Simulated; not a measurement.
# Charge state −2 of S_i (6-fold void) in CdS (P6_3mc)

Wanted: the geometry of S_i (6-fold void) at charge −2 in CdS (P6_3mc), and the states that it brings. We take a cell of 72 host atoms with 1 S put in.

Program: an electronic-structure code. Level of theory: plane-wave PAW DFT, r2SCAN; relaxation and single points of a defect supercell at fixed charge in a uniform background. Results are calculated unless marked as measured.

## Step 1: Starting point

The cell holds 73 atoms: 36 Cd and 37 S. Cell: a = 12.492 Å, b = 12.492 Å, c = 13.535 Å, α = 90.0°, β = 90.0°, γ = 120.0°. It derives from CdS (space group P6_3mc). Nearest the centre at fractional (0.667, 0.667, 0.094): S73 at 0.00 Å, Cd66 at 2.72 Å, S68 at 2.72 Å, S60 at 2.72 Å, Cd58 at 2.72 Å, S36 at 2.72 Å, Cd34 at 2.72 Å, Cd65 at 3.20 Å. The cell carries charge −2.

Known beforehand: the electronic dielectric constant, (6.29, 6.29, 6.38), and the static one, (9.82, 9.82, 10.49), computed on the host (DFPT, PBEsol, on the r2SCAN cell), and a cell off the functional's own equilibrium shifts the ionic part.

The cell's shortest repeat is 12.5 Å.

## Step 2: Relaxing the atoms, r2SCAN

Random displacements of about 0.05 Å break the site symmetry at the start, so that the relaxation can reach a distorted minimum if there is one. Forces are taken at one point at (¼, ¼, ¼). The cell holds 2 electrons more than the neutral one, with a uniform background that keeps it neutral on the whole.

File qm2.relax/input.yaml:

```yaml
crystal:
  lattice:
    - [12.49167632, -9.0e-08, 0.0]
    - [-6.24583809, 10.81810907, 0.0]
    - [0.0, 0.0, 13.53501317]
  atoms:
    - { symbol: Cd, position: [0.22222222, 0.11111111, 0.25005262] }
    - { symbol: Cd, position: [0.11111111, 0.22222222, 5.262e-05] }
    - { symbol: S, position: [0.22222222, 0.11111111, 0.43844738] }
    - { symbol: S, position: [0.11111111, 0.22222222, 0.18844738] }
    - { symbol: Cd, position: [0.22222222, 0.11111111, 0.75005262] }
    - { symbol: Cd, position: [0.11111111, 0.22222222, 0.50005262] }
    - { symbol: S, position: [0.22222222, 0.11111111, 0.93844738] }
    - { symbol: S, position: [0.11111111, 0.22222222, 0.68844738] }
    - { symbol: Cd, position: [0.22222222, 0.44444444, 0.25005262] }
    - { symbol: Cd, position: [0.11111111, 0.55555556, 5.262e-05] }
    - { symbol: S, position: [0.22222222, 0.44444444, 0.43844738] }
    - { symbol: S, position: [0.11111111, 0.55555556, 0.18844738] }
    - { symbol: Cd, position: [0.22222222, 0.44444444, 0.75005262] }
    - { symbol: Cd, position: [0.11111111, 0.55555556, 0.50005262] }
    - { symbol: S, position: [0.22222222, 0.44444444, 0.93844738] }
    - { symbol: S, position: [0.11111111, 0.55555556, 0.68844738] }
    - { symbol: Cd, position: [0.22222222, 0.77777778, 0.25005262] }
    - { symbol: Cd, position: [0.11111111, 0.88888889, 5.262e-05] }
    - { symbol: S, position: [0.22222222, 0.77777778, 0.43844738] }
    - { symbol: S, position: [0.11111111, 0.88888889, 0.18844738] }
    - { symbol: Cd, position: [0.22222222, 0.77777778, 0.75005262] }
    - { symbol: Cd, position: [0.11111111, 0.88888889, 0.50005262] }
    - { symbol: S, position: [0.22222222, 0.77777778, 0.93844738] }
    - { symbol: S, position: [0.11111111, 0.88888889, 0.68844738] }
    - { symbol: Cd, position: [0.55555556, 0.11111111, 0.25005262] }
    - { symbol: Cd, position: [0.44444444, 0.22222222, 5.262e-05] }
    - { symbol: S, position: [0.55555556, 0.11111111, 0.43844738] }
    - { symbol: S, position: [0.44444444, 0.22222222, 0.18844738] }
    - { symbol: Cd, position: [0.55555556, 0.11111111, 0.75005262] }
    - { symbol: Cd, position: [0.44444444, 0.22222222, 0.50005262] }
    - { symbol: S, position: [0.55555556, 0.11111111, 0.93844738] }
    - { symbol: S, position: [0.44444444, 0.22222222, 0.68844738] }
    - { symbol: Cd, position: [0.55555556, 0.44444444, 0.25005262] }
    - { symbol: Cd, position: [0.44444444, 0.55555556, 5.262e-05] }
    - { symbol: S, position: [0.55555556, 0.44444444, 0.43844738] }
    - { symbol: S, position: [0.44444444, 0.55555556, 0.18844738] }
    - { symbol: Cd, position: [0.55555556, 0.44444444, 0.75005262] }
    - { symbol: Cd, position: [0.44444444, 0.55555556, 0.50005262] }
    - { symbol: S, position: [0.55555556, 0.44444444, 0.93844738] }
    - { symbol: S, position: [0.44444444, 0.55555556, 0.68844738] }
    - { symbol: Cd, position: [0.55555556, 0.77777778, 0.25005262] }
    - { symbol: Cd, position: [0.44444444, 0.88888889, 5.262e-05] }
    - { symbol: S, position: [0.55555556, 0.77777778, 0.43844738] }
    - { symbol: S, position: [0.44444444, 0.88888889, 0.18844738] }
    - { symbol: Cd, position: [0.55555556, 0.77777778, 0.75005262] }
    - { symbol: Cd, position: [0.44444444, 0.88888889, 0.50005262] }
    - { symbol: S, position: [0.55555556, 0.77777778, 0.93844738] }
    - { symbol: S, position: [0.44444444, 0.88888889, 0.68844738] }
    - { symbol: Cd, position: [0.88888889, 0.11111111, 0.25005262] }
    - { symbol: Cd, position: [0.77777778, 0.22222222, 5.262e-05] }
    - { symbol: S, position: [0.88888889, 0.11111111, 0.43844738] }
    - { symbol: S, position: [0.77777778, 0.22222222, 0.18844738] }
    - { symbol: Cd, position: [0.88888889, 0.11111111, 0.75005262] }
    - { symbol: Cd, position: [0.77777778, 0.22222222, 0.50005262] }
    - { symbol: S, position: [0.88888889, 0.11111111, 0.93844738] }
    - { symbol: S, position: [0.77777778, 0.22222222, 0.68844738] }
    - { symbol: Cd, position: [0.88888889, 0.44444444, 0.25005262] }
    - { symbol: Cd, position: [0.77777778, 0.55555556, 5.262e-05] }
    - { symbol: S, position: [0.88888889, 0.44444444, 0.43844738] }
    - { symbol: S, position: [0.77777778, 0.55555556, 0.18844738] }
    - { symbol: Cd, position: [0.88888889, 0.44444444, 0.75005262] }
    - { symbol: Cd, position: [0.77777778, 0.55555556, 0.50005262] }
    - { symbol: S, position: [0.88888889, 0.44444444, 0.93844738] }
    - { symbol: S, position: [0.77777778, 0.55555556, 0.68844738] }
    - { symbol: Cd, position: [0.88888889, 0.77777778, 0.25005262] }
    - { symbol: Cd, position: [0.77777778, 0.88888889, 5.262e-05] }
    - { symbol: S, position: [0.88888889, 0.77777778, 0.43844738] }
    - { symbol: S, position: [0.77777778, 0.88888889, 0.18844738] }
    - { symbol: Cd, position: [0.88888889, 0.77777778, 0.75005262] }
    - { symbol: Cd, position: [0.77777778, 0.88888889, 0.50005262] }
    - { symbol: S, position: [0.88888889, 0.77777778, 0.93844738] }
    - { symbol: S, position: [0.77777778, 0.88888889, 0.68844738] }
    - { symbol: S, position: [0.666667, 0.666667, 0.09425] }
  host:
    repeats: [3, 3, 2]
    atoms:
      - { symbol: Cd, position: [0.66666667, 0.33333333, 0.50010523] }
      - { symbol: Cd, position: [0.33333333, 0.66666667, 0.00010523] }
      - { symbol: S, position: [0.66666667, 0.33333333, 0.87689477] }
      - { symbol: S, position: [0.33333333, 0.66666667, 0.37689477] }
total_charge: -2
basis:
  ecutwfc: 500
  xc_grid: 2
hamiltonian:
  xc: r2scan
  pseudopotentials: { kind: paw, paw: { folder: soft_1 } }
kpoints:
  mp_grid: { grid: [1, 1, 1], shift: [0.25, 0.25, 0.25] }
scf:
  occupations: { method: fixed }
  max_iter: 100
output:
  forces: true
  charged_corrections:
    epsilon: [6.29, 6.29, 6.38]
    static_epsilon: [9.82, 9.82, 10.49]
    defect_position: [0.666667, 0.666667, 0.09425]
relax:
  f_tol: 0.02
  max_steps: 80
  random_displacement: { amplitude: 0.05, seed: 8270 }
checkpoint:
  write: "../qm2.relax.run"
  compress: false
  write_wavefunctions: true
  write_every: 100000
```

Launch:

```bash
$ dft run input.yaml --threads 5 --pin off --max-ram 37683MiB --backend cuda --events-out ev --progress --plain --runs-dir out
```

Numbers of over 12 decimals in the logs are rounded to 6 here.

Log:

```text
[... repeated set-up lines and file paths are left out, and long positions are rounded to six places ...]
Engine: dft, x86_64-unknown-linux-gnu
Pseudopotentials: kind: paw
Pseudopotential: Cd, paw, valence charge 20, recommended cutoff 500 eV (meta_gga), soft_1/Cd.paw
Pseudopotential: S, paw, valence charge 6, recommended cutoff 500 eV (meta_gga), soft_1/S.paw
Functional definition: r2SCAN
  parameter k0 = 0.174
  parameter k1 = 0.065
  parameter a1 = 4.9479
  exchange = r2scan_x(k0 = k0, k1 = k1, a1 = a1)
  correlation = r2scan_c
device memory: the entry about to start is reckoned to put 8.7 GiB on a device that reports 65.1 GiB free
GPU FFT provider: cuFFT
GPU libraries: cuBLAS 13.8.2, cuFFT 12.4.0, cuSOLVER 12.3.4
Crystal: 73 atoms, lattice volume = 1829.072 Å³
Basis set: ecut = 500 eV, 46549 PW (Γ), exchange–correlation on 192×192×200 points (8 copies of the dense FFT grid, shifted against one another)
Bands: 567, of which v1, the nominal top of the filled ones, is band 472 counted from 1 (471 counted from 0)
Symmetry: 1 space group operations
k-points: 1
Non-local potential: Cd, projectors of the file, l = 0: 3, l = 1: 2, l = 2: 2, l = 3: 1
Non-local potential: S, projectors of the file, l = 0: 2, l = 1: 2, l = 2: 1
PAW form: soft (Blöchl's): semilocal exchange-correlation on the pseudo side does not see the compensation charge
PAW frozen core: Cd, regenerated for the run's functional (the file was generated under x = pbe(κ = 0.804, μ = 0.219515), c = pbe(β = 0.066725))
PAW frozen core: S, regenerated for the run's functional (the file was generated under x = pbe(κ = 0.804, μ = 0.219515), c = pbe(β = 0.066725))
PAW one-centre angular grid: Cd, 590 points (default); XC on 160 Gauss nodes
PAW one-centre angular grid: S, 302 points (default); XC on 160 Gauss nodes
Initial density: superposition of atomic densities (chi_scale 0.1, normalization cell, long waves kept (reshape's long-wave potential 0.19 eV rms))
Initial wavefunctions: pseudopotential atomic-orbital guess
GPU buffer pool allocated for 921600 grid points (all kernels)
GPU transforms: local potential and band sums: pruned to the plane-wave sphere, on 96×96×100
Functional: x = r2scan, c = r2scan; τ floored in thin density (d = 2e-4 eV/Å³)
iter 1 solved again at ethr=1.31e-3 eV; its pass at ethr=3.10e-3 eV (dr2=1.24e1 eV) is discarded
SCF iter   1: F=—  HF=-331208.434455 eV  |F-HF|=—  |Δ(HF+E_count)|=         —  Δρ=2.77e-2  dr2=1.24e1  dr2_τ=7.60e-1  ethr=1.31e-3  ⟨swp⟩=1.0  Hψ=2262  notcnv=0  defer=91
preconditioner: auto → Resta (q_TF=auto, 2.444 Å⁻¹)  ε∞=4.4  [insulator: Δε(μ)=0.817 eV  Ē_g=12.036 eV  n_scr=442 (ndim 8)  ℏωp=22.2 eV  f_vac=0.078  ε∞_Penn≈4.4]
SCF iter   2: F=—  HF=-331208.918388 eV  |F-HF|=—  |Δ(HF+E_count)|=   4.84e-1  Δρ=1.56e-2  dr2=3.63e0  dr2_τ=2.46e-1  ethr=1.31e-3  ⟨swp⟩=2.0  Hψ=771  notcnv=0  defer=92
SCF iter   3: F=—  HF=-331209.624447 eV  |F-HF|=—  |Δ(HF+E_count)|=   7.06e-1  Δρ=4.12e-3  dr2=4.18e-1  dr2_τ=1.89e-2  ethr=3.85e-4  ⟨swp⟩=2.0  Hψ=718  notcnv=0  defer=93
SCF iter   4: F=—  HF=-331209.637835 eV  |F-HF|=—  |Δ(HF+E_count)|=   1.34e-2  Δρ=1.19e-3  dr2=6.42e-2  dr2_τ=2.88e-3  ethr=4.43e-5  ⟨swp⟩=3.0  Hψ=780  notcnv=0  defer=93
SCF iter   5: F=—  HF=-331209.633927 eV  |F-HF|=—  |Δ(HF+E_count)|=   3.91e-3  Δρ=6.57e-4  dr2=1.80e-2  dr2_τ=6.46e-4  ethr=6.80e-6  ⟨swp⟩=2.0  Hψ=924  notcnv=0  defer=93
SCF iter   6: F=—  HF=-331209.642040 eV  |F-HF|=—  |Δ(HF+E_count)|=   8.11e-3  Δρ=2.23e-4  dr2=1.94e-3  dr2_τ=5.98e-5  ethr=1.91e-6  ⟨swp⟩=2.0  Hψ=769  notcnv=0  defer=93
SCF iter   7: F=—  HF=-331209.659284 eV  |F-HF|=—  |Δ(HF+E_count)|=   1.72e-2  Δρ=5.23e-5  dr2=6.84e-5  dr2_τ=2.71e-6  ethr=2.06e-7  ⟨swp⟩=2.0  Hψ=804  notcnv=0  defer=91
SCF iter   8: F=-331209.659323 eV  HF=-331209.659322 eV  |F-HF|=3.64e-7  |Δ(HF+E_count)|=   3.82e-5  Δρ=1.11e-5  dr2=4.12e-6  dr2_τ=1.86e-7  ethr=1.06e-9  ⟨swp⟩=5.0  Hψ=1924  notcnv=0
SCF 1 converged in 8 iterations: F = -331209.659323 eV  dr2 = 4.12e-6
  greatest PAW one-centre occupation: 1.002 electrons in one spin orbital (limit 2), on the Cd atom at site 8 (counted from 0), in its partial waves of l = 0
relax step   1: F+E_penalty+E_count = -331209.65932279 eV  Δ(F+E_penalty+E_count) = +0.000e0 eV  max|allowed force component| = 2.114e0 eV/Å  Δτ_max = 0.0000 Å  (8 SCF iters, dr2 threshold 1.00e-5 eV, accepted)
[... the SCF cycles and remarks between the steps are left out from here to the last step ...]
relax step   2: F+E_penalty+E_count = -331211.95869344 eV  Δ(F+E_penalty+E_count) = -2.299e0 eV  max|allowed force component| = 7.319e-1 eV/Å  Δτ_max = 0.1903 Å  (6 SCF iters, dr2 threshold 1.00e-4 eV, accepted)
relax step   3: F+E_penalty+E_count = -331212.59484009 eV  Δ(F+E_penalty+E_count) = -6.361e-1 eV  max|allowed force component| = 8.763e-1 eV/Å  Δτ_max = 0.2000 Å  (6 SCF iters, dr2 threshold 3.35e-5 eV, accepted)
relax step   4: F+E_penalty+E_count = -331212.79196467 eV  Δ(F+E_penalty+E_count) = -1.971e-1 eV  max|allowed force component| = 8.184e-1 eV/Å  Δτ_max = 0.1948 Å  (6 SCF iters, dr2 threshold 9.20e-5 eV, accepted)
relax step   5: F+E_penalty+E_count = -331212.90218368 eV  Δ(F+E_penalty+E_count) = -1.102e-1 eV  max|allowed force component| = 1.401e-1 eV/Å  Δτ_max = 0.1478 Å  (6 SCF iters, dr2 threshold 1.00e-4 eV, accepted)
relax step   6: F+E_penalty+E_count = -331212.91705207 eV  Δ(F+E_penalty+E_count) = -1.487e-2 eV  max|allowed force component| = 8.547e-2 eV/Å  Δτ_max = 0.0830 Å  (7 SCF iters, dr2 threshold 1.23e-6 eV, accepted)
relax step   7: F+E_penalty+E_count = -331212.91955923 eV  Δ(F+E_penalty+E_count) = -2.507e-3 eV  max|allowed force component| = 1.702e-2 eV/Å  Δτ_max = 0.0288 Å  (6 SCF iters, dr2 threshold 4.57e-7 eV, accepted)
iter 1 solved again at ethr=2.68e-11 eV; its pass at ethr=3.10e-3 eV (dr2=2.53e-7 eV) is discarded
SCF iter   1: F=—  HF=-331212.919559 eV  |F-HF|=—  |Δ(HF+E_count)|=         —  Δρ=3.60e-6  dr2=2.52e-7  dr2_τ=1.42e-8  ethr=2.68e-11  ⟨swp⟩=3.0  Hψ=1934  notcnv=0  defer=91
SCF iter   2: F=-331212.919559 eV  HF=-331212.919559 eV  |F-HF|=1.53e-8  |Δ(HF+E_count)|=   3.31e-8  Δρ=1.34e-6  dr2=6.41e-8  dr2_τ=2.06e-9  ethr=1.06e-11  ⟨swp⟩=2.0  Hψ=1944  notcnv=0
SCF 8 converged in 2 iterations: F = -331212.919559 eV  dr2 = 6.41e-8
relax step   8: F+E_penalty+E_count = -331212.91955927 eV  Δ(F+E_penalty+E_count) = -3.300e-8 eV  max|allowed force component| = 1.705e-2 eV/Å  Δτ_max = 0.0000 Å  (2 SCF iters, accepted)
NSCF: frozen V_eff on 1 k-points
the band table was solved once a step of the walk had ended and its energy, with any forces and stress, was formed, with the checks that follow a solve (2759 applications of the Hamiltonian). They found nothing against the state; [...]
iter 1 solved again at ethr=6.80e-12 eV; its pass at ethr=3.10e-3 eV (dr2=6.41e-8 eV) is discarded
SCF iter   1: F=—  HF=-331212.919559 eV  |F-HF|=—  |Δ(HF+E_count)|=         —  Δρ=1.34e-6  dr2=6.41e-8  dr2_τ=2.06e-9  ethr=6.80e-12  ⟨swp⟩=2.0  Hψ=2048  notcnv=0
SCF iter   2: F=-331212.919559 eV  HF=-331212.919559 eV  |F-HF|=8.15e-9  |Δ(HF+E_count)|=   1.37e-8  Δρ=9.08e-7  dr2=3.20e-8  dr2_τ=2.89e-10  ethr=6.79e-12  ⟨swp⟩=3.0  Hψ=1191  notcnv=0
SCF 9 converged in 2 iterations: F = -331212.919559 eV  dr2 = 3.20e-8
NSCF: frozen V_eff on 1 k-points
the band table was solved once a step of the walk had ended and its energy, with any forces and stress, was formed, with the checks that follow a solve (1998 applications of the Hamiltonian). They found nothing against the state; [...]
SCF converged after 2 iterations
Free energy (F): -331212.919559 eV
Harris-Foulkes:  -331212.919559 eV  (|F-HF|=8.15e-9)
Internal energy: -331212.919559 eV  (E = F + TS)
E sigma→0 (E₀):  -331212.919559 eV
Fermi energy:    7.321615 eV
--- Per-component energies (eV) ---
  E_band       = -19349.418916
  E_kinetic    = 19779.738432
  E_local      = -147100.554201  (includes V_loc(G=0)·N_el)
  E_nonlocal   = 5651.880714
  E_hartree    = 66990.015763
  E_xc         = -8470.216371
  E_vxc        = -11112.585315  (∫ρ·V_xc dr)
  E_paw        = -171222.470750  (= ΣΔE_a)
  E_vpaw       = -21239.502395  (= ΣTr[D̂ρ^β])
  E_aug_tail   = 0.000413  (compensation charges beyond the density's cutoff)
  E_vtau       = 691.573814  (kinetic-family band-sum trace: ∫τ·v_τ [+ j·A + Jᵃ·Aᵃ] dr)
  E_ewald      = -96816.920659
  E_core_change = -24.392899  (= ΣΔE_core)
  E_smearing   = -0.000000  (= −TS)
  E_closure    = -0.000000  (closes the sum)
  E_deformation_potential = -25.211558  (in the stress; not in F)
  Σ components = -331212.919559   (vs F -331212.919559, Δ=0.00e0)
--- Forces (eV/Å), atoms counted from 1 ---
  atom   1  Cd    -0.00096208     0.00161358    -0.00049344
  atom   2  Cd     0.00111524     0.00168653     0.00147338
  [... 31 atoms left out ...]
  atom  34  Cd     0.01392122     0.00673358     0.00951124
  [... 1 atom left out ...]
  atom  36  S      0.01205232     0.00931504    -0.00333163
  [... 4 atoms left out ...]
  atom  41  Cd     0.00632748    -0.00280333    -0.00508385
  [... 16 atoms left out ...]
  atom  58  Cd    -0.01463294     0.00667118     0.00719454
  [... 1 atom left out ...]
  atom  60  S     -0.00434250     0.00114992     0.00503323
  [... 4 atoms left out ...]
  atom  65  Cd    -0.01142139    -0.00387799    -0.00949124
  atom  66  Cd    -0.00108761    -0.01705790     0.00412541
  [... 1 atom left out ...]
  atom  68  S     -0.00161279    -0.00056588     0.00734711
  [... 2 atoms left out ...]
  atom  71  S      0.00313506     0.00439260    -0.01057360
  [... 1 atom left out ...]
  atom  73  S     -0.00168871    -0.00931437     0.00527091
  max |Σ_I F_I| component: 1.09e-2 eV/Å
--- Charged-cell corrections in eV (Makov–Payne, q = -2.000 e, ε = [9.820, 9.820, 10.490]) ---
  F (periodic)     = -331212.919559  (uncorrected; the corrections below are reported, never added to it)
  E_corr1          = +0.667777  (monopole, q²α_M/2ε̄L, of the cell on which ε is isotropic)
  F Makov-Payne    = -331212.251783  (F + E_corr1; no measured alignment; for a localised charge, not one spread in a band: unchecked)
  no potential alignment in this run, which stands beside a crystal: run the host's input off dft write-host-input, and read the two finished runs by dft place-levels (neither reads a slab, a wire or a sheet, whose cell leaves a vacuum)
--- Band table (eV) ---
  k-point 0: bands = ["-97.7878", "-97.7870", "-97.7867", "-97.7772", [... 559 left out ...] "13.9558", "13.9847", "13.9954", "14.0673"]
--- Relaxed structure (8 steps of the walk, 8 accepted, 0 SCFs on fresh bases) ---
  F+E_penalty+E_count = -331212.91955927 eV   max|allowed force component| = 1.705e-2 eV/Å
  atoms:
    - { symbol: Cd, position: [0.221953, 0.110918, 0.244702] }
    - { symbol: Cd, position: [0.108300, 0.224205, -0.000820] }
    [... 31 atoms left out ...]
    - { symbol: Cd, position: [0.458048, 0.562493, 0.006668] }
    [... 1 atom left out ...]
    - { symbol: S, position: [0.413656, 0.541204, 0.203622] }
    [... 4 atoms left out ...]
    - { symbol: Cd, position: [0.562134, 0.769980, 0.237781] }
    [... 16 atoms left out ...]
    - { symbol: Cd, position: [0.770979, 0.562000, 0.005431] }
    [... 1 atom left out ...]
    - { symbol: S, position: [0.793754, 0.539370, 0.203489] }
    [... 4 atoms left out ...]
    - { symbol: Cd, position: [0.870801, 0.768170, 0.235555] }
    - { symbol: Cd, position: [0.770011, 0.874683, 0.006834] }
    [... 1 atom left out ...]
    - { symbol: S, position: [0.790969, 0.918546, 0.203549] }
    [... 2 atoms left out ...]
    - { symbol: S, position: [0.899672, 0.783450, 0.924614] }
    [... 1 atom left out ...]
    - { symbol: S, position: [0.667299, 0.665234, 0.096450] }
```

Wall time 18 s (1 × NVIDIA H100 80GB HBM3 with 5 threads of AMD EPYC 7R13 (Zen 3), shared host); peak memory 3.1 GiB.

Relaxation path:

```tsv
step	energy less that of the first step (eV)	largest force component (eV/Å)
1	0.0000	2.1142
2	-2.2994	0.7319
3	-2.9355	0.8763
4	-3.1326	0.8184
5	-3.2429	0.1401
6	-3.2577	0.0855
7	-3.2602	0.0170
8	-3.2602	0.0170
```

The atoms that moved most (Å, from the sites as typed, ahead of the random displacement, the mean shift of all atoms taken out):

```tsv
atom	dx	dy	dz	length
S60	0.307	-0.174	0.203	0.407
S36	-0.289	-0.154	0.205	0.386
S68	-0.014	0.322	0.204	0.381
Cd57	0.201	-0.117	0.201	0.307
Cd9	-0.177	-0.107	0.200	0.287
Cd49	0.002	0.203	0.196	0.283
Cd33	0.010	0.193	-0.199	0.277
Cd65	-0.160	-0.103	-0.197	0.274
```

The largest force component ends at 0.0170 eV/Å, within the tolerance of 0.02 eV/Å. The energy fell by 3.26 eV, counted from the randomly displaced start.

Neighbours of S73 at the end:

```tsv
atom	distance (Å)
Cd58	2.555
Cd34	2.569
Cd66	2.570
Cd33	2.892
Cd65	2.897
Cd41	2.969
S60	3.090
S68	3.100
S36	3.104
```

(Continued in part 2 of 2.)

[Logs are printed without paths, hosts, clocks, repeated set-up lines and the standing remarks that a program may print on its own settings, such as how far it seeks lower states.]

[Hosts, paths, dates, database ids (printed as entryN), source tags and the programs' standing remarks are cut or masked in the printed files.]

[A defect's name tells the site on which it was built; relaxed atoms can leave that site.]

[For some hosts the program warned that the k-mesh of the response run may be too coarse for force constants and the static dielectric constant; such warnings are not shown here.]
